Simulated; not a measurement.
## NaBi (P4/mmm): electron–phonon coupling and resistivity

The plan: relax NaBi (P4/mmm), check its phonons, and, if the lattice is stable, compute its Eliashberg function and ρ(T).

Method: DFT PBEsol, scalar-relativistic, plane waves, PAW; PAW set soft_1.

This is a report of a sequence of runs, with most program output left out.

## 1. The structure

Symmetry: P4/mmm, No. 123, tetragonal system. Conventional cell: a = 3.405 Å, b = 3.405 Å, c = 4.867 Å, α = 90.00°, β = 90.00°, γ = 90.00°. Na has 4 Na at 3.41 Å and 8 Bi at 3.42 Å nearest. Bi has 4 Bi at 3.41 Å and 8 Na at 3.42 Å nearest. Farther neighbours are not listed.

## 2. Relaxing cell and atoms

The structure is brought to rest under this functional.

Input file input.yaml:

```yaml
crystal:
  lattice:
    - [3.40520362, 0.0, 0.0]
    - [0.0, 3.40520362, 0.0]
    - [0.0, 0.0, 4.86713862]
  atoms:
    - { symbol: Na, position: [0.5, 0.5, 0.5] }
    - { symbol: Bi, position: [0.0, 0.0, 0.0] }
kpoints:
  mp_grid: { grid: [8, 8, 6] }
hamiltonian:
  xc: pbesol
  pseudopotentials: { kind: paw, paw: { folder: soft_1 }, xc_functional: pbe }
scf:
  occupations: { method: gaussian, width: 0.1 }
output:
  forces: true
  stress: true
  eigenvalues: true
relax:
  adjacent_minimum: "off"
  f_tol: 0.005
  max_steps: 80
  cell: { stress_tol: 0.05 }
```

The run is started by

```console
$ dft run input.yaml --threads 16 --pin off --max-ram 92160MiB --backend cuda --events-out ev --progress --plain --runs-dir out --max-vram 78GiB
```

Wall time 2.6 s (1 × NVIDIA GB200 with 16 threads of Arm Neoverse V2, shared host); peak memory 1.1 GiB.

Relaxation path:

| step | energy less that of the first step (eV) | largest force component (eV/Å) | pressure (GPa) | volume (Å³) |
| --- | --- | --- | --- | --- |
| 1 | 0.0000 | 0.0000 | -0.61 | 56.44 |
| 2 | -0.0020 | 0.0000 | -0.13 | 55.60 |
| 3 | -0.0021 | 0.0000 | 0.00 | 55.38 |
| 4* | -0.0021 | 0.0000 | 0.00 | 55.38 |

Relaxation steps marked * repeat the geometry before them on a plane-wave basis chosen anew for their cell, so energy and pressure can jump there.

The run keeps the 16 symmetry operations that it works with, so distortions that break them were not tested.

| conventional cell, symmetrised | before | after | change |
| --- | --- | --- | --- |
| a (Å) | 3.405 | 3.382 | -0.7 % |
| b (Å) | 3.405 | 3.382 | -0.7 % |
| c (Å) | 4.867 | 4.842 | -0.5 % |
| volume (Å³/atom) | 28.22 | 27.69 | -1.9 % |

Final coordinates:

```xyz
2
Lattice="3.3819 0.0000 0.0000 0.0000 3.3819 0.0000 0.0000 0.0000 4.8416" Properties=species:S:1:pos:R:3 pbc="T T T"
Na    1.6910    1.6910    2.4208
Bi    0.0000    0.0000    0.0000
```

This step gave:

```
pressure          : -9.49e-5 GPa
volume per atom   : 27.69 Å³/atom
metallic on mesh  : yes
gap on the k-mesh : 0 eV
```

The largest force is now zero by symmetry and the largest stress component 0.025 GPa.

## 3. Tight relaxation

No force is left; the cell is relaxed once more with another smearing and tight thresholds.

input.yaml, the sections that differ from step 2:

```yaml
crystal:
  lattice:
    - [3.3819289165, 0.0, 0.0]
    - [0.0, 3.3819289165, 0.0]
    - [0.0, 0.0, 4.8416274914]
  atoms:
    - { symbol: Na, position: [0.5, 0.5, 0.5] }
    - { symbol: Bi, position: [0.0, 0.0, 0.0] }
scf:
  occupations: { method: methfessel_paxton, width: 0.2 }
relax:
  adjacent_minimum: "off"
  f_tol: 0.001
  max_steps: 60
  cell: { stress_tol: 0.01 }
# kpoints, hamiltonian, output: as in step 2
```

Elapsed: 2.1 s, on 1 × NVIDIA GB200 with 16 threads; peak memory 1.1 GiB; 4.7 s of CPU time.

Little changed from the start: no atom moved by 0.005 Å and no cell edge by 0.1 %.

This step gave:

| Item | Value |
| --- | --- |
| pressure | -0.001968 GPa |
| volume per atom | 27.68 Å³/atom |

The largest force is now zero by symmetry and the largest stress component 0.0040 GPa, small enough for phonons.

## 4. Coupling and resistivity: q 2×2×2, k 6×6×4, scattering 12×12×8

Phonons, couplings and the Boltzmann equation in one run.

Input file input.yaml:

```yaml
crystal:
  lattice:
    - [3.3817326443, 0.0, 0.0]
    - [0.0, 3.3817326443, 0.0]
    - [0.0, 0.0, 4.8411484311]
  atoms:
    - { symbol: Na, position: [0.5, 0.5, 0.5] }
    - { symbol: Bi, position: [0.0, 0.0, 0.0] }
kpoints:
  mp_grid: { grid: [6, 6, 4] }
hamiltonian:
  xc: pbesol
  pseudopotentials: { kind: paw, paw: { folder: soft_1 }, xc_functional: pbe }
scf:
  occupations: { method: methfessel_paxton, width: 0.2 }
output:
  eigenvalues: true
phonons:
  method: dfpt
  qmesh: [2, 2, 2]
  temperatures: { t_max: 1000, t_step: 50 }
  qpath:
    path:
      - [[0.0, 0.0, 0.0], [0.0, 0.5, 0.0], [0.5, 0.5, 0.0], [0.0, 0.0, 0.0], [0.0, 0.0, 0.5], [0.0, 0.5, 0.5], [0.5, 0.5, 0.5], [0.0, 0.0, 0.5]]
      - [[0.0, 0.5, 0.0], [0.0, 0.5, 0.5]]
    npoints: 6
  electrical_resistivity:
    mesh: [12, 12, 8]
    temperatures: [20.0, 50.0, 80.0, 100.0, 150.0, 200.0, 273.0, 300.0, 400.0, 500.0, 600.0, 800.0]
  superconductivity: { mesh: [12, 12, 8] }
```

Run time: 10 s. Hardware: 1 × NVIDIA GB200 with 16 threads; peak memory 1.4 GiB; 66 s of CPU time.

Numbers from this step:

* zero point energy: 0.03360 eV/cell
* share of imaginary modes in the plain interpolation between solved wavevectors: 0
* highest frequency, solved or plainly interpolated: 174.4 cm⁻¹
* Debye temperature (second moment): 193 K
* resistivity at 300 K: 32.19 μΩ cm, mean of the axes
* coupling constant λ: 0.6975
* density of states at the Fermi level: 0.3459 states/eV a spin and cell
* log mean phonon energy ħω_log: 5.619 meV
* transport coupling constant λ_tr: 1.015, 1.015, 0.5842 (xx, yy, zz)
* Drude plasma energy: 7.961, 7.961, 3.353 eV (xx, yy, zz)
* resistivity times mean free path: 10.62, 10.62, 33.01 × 10⁻¹⁶ Ω m² (xx, yy, zz)
* second-moment phonon energy ħω₂: 6.588 meV
* coupling λ by branch: 0.203, 0.186, 0.275, 0.00717, 0.0134, 0.0124 (branches by rank of frequency)

Resistivity, by row:

```
T (K)  ρ_xx (μΩ cm)    ρ_yy   ρ_zz  ρ by Ziman's lowest order, mean  ρ by relaxation times, mean  within 2 % of the coarser mesh
   20        0.3828  0.3828  1.512                            1.011                        0.737                              no
   50         2.426   2.426  8.511                            4.791                        4.085                              no
   80         4.307   4.307  15.17                             8.42                        7.295                              no
  100         5.517   5.517   19.5                            10.79                         9.38                              no
  150         8.489   8.489  30.17                            16.63                        14.51                              no
  200         11.43   11.43  40.77                            22.43                        19.61                              no
  273          15.7    15.7  56.27                            30.91                        27.03                              no
  300         17.28   17.28  62.01                            34.05                        29.78                              no
  400          23.1    23.1  83.35                            45.71                        39.97                              no
  500         28.92   28.92  104.8                            57.44                        50.18                              no
  600         34.75   34.75  126.4                            69.24                        60.44                              no
  800         46.44   46.44  169.7                            93.03                        81.03                              no
```

By its own test the run is not converged in the mesh. λ = 0.698 and 32.2 μΩ cm at 300 K. The run's own test puts 27 % between its two finest meshes on the component of the resistivity at 300 K that moves most, so it is not converged.

(Part 1 of 3 ends here.)

[Logs are printed without paths, hosts, clocks, repeated set-up lines and the standing remarks that a program may print on its own settings, such as how far it seeks lower states.]

[Hosts, paths, dates, database ids (printed as entryN), source tags and the programs' standing remarks are cut or masked in the printed files.]
